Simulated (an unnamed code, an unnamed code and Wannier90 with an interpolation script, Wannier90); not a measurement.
Rows from a G0W0 calculation on CaF2 (Fluorite) (unnamed code; G0W0 on LDA, plane waves, PAW; 8×8×8 mesh, 187 empty bands, screening to 160 eV), in eV. Spin-orbit coupling is left out.

```tsv
row	Σx	Σc	Vxc	Z
A	-31.54	5.51	-23.99	0.79
B	-28.87	5.51	-21.21	0.78
C	-31.98	5.55	-24.43	0.79
D	-7.95	-3.88	-14.35	0.86
E	-6.16	-3.44	-11.13	0.88
F	-31.26	5.48	-23.77	0.79
```

**Question.** Which rows are filled states and which are empty ones, and how can one tell?

Filled: A, B, C and F. Empty: D and E. The sign of Σc tells: for a filled state bare exchange, which holds its interaction with itself, lies below Vxc (Σx − Vxc is -7.5 eV or lower here) and screening gives part back as a positive Σc. For an empty state Σx lies above Vxc (+5.0 eV or more) and the Coulomb hole leaves Σc negative.

Measured cost: 3.3 min on 12 threads of Arm Neoverse V2, shared host (unnamed code, G0W0, LDA, CaF2, 3 atoms, k-mesh 8×8×8, cutoff 420 eV, 187 empty bands, screening cutoff 160 eV, contour deformation).

[Paths, hosts, dates, memory and timing lines, banners, echoed tables and standing remarks are left out of the program output.]

[Logs are printed without paths, hosts, clocks, repeated set-up lines and the standing remarks that a program may print on its own settings, such as how far it seeks lower states.]

[Runs of the session that timed out or met a known fault of the program may be left out.]

[Hosts, paths, dates, database ids (printed as entryN), source tags and the programs' standing remarks are cut or masked in the printed files.]
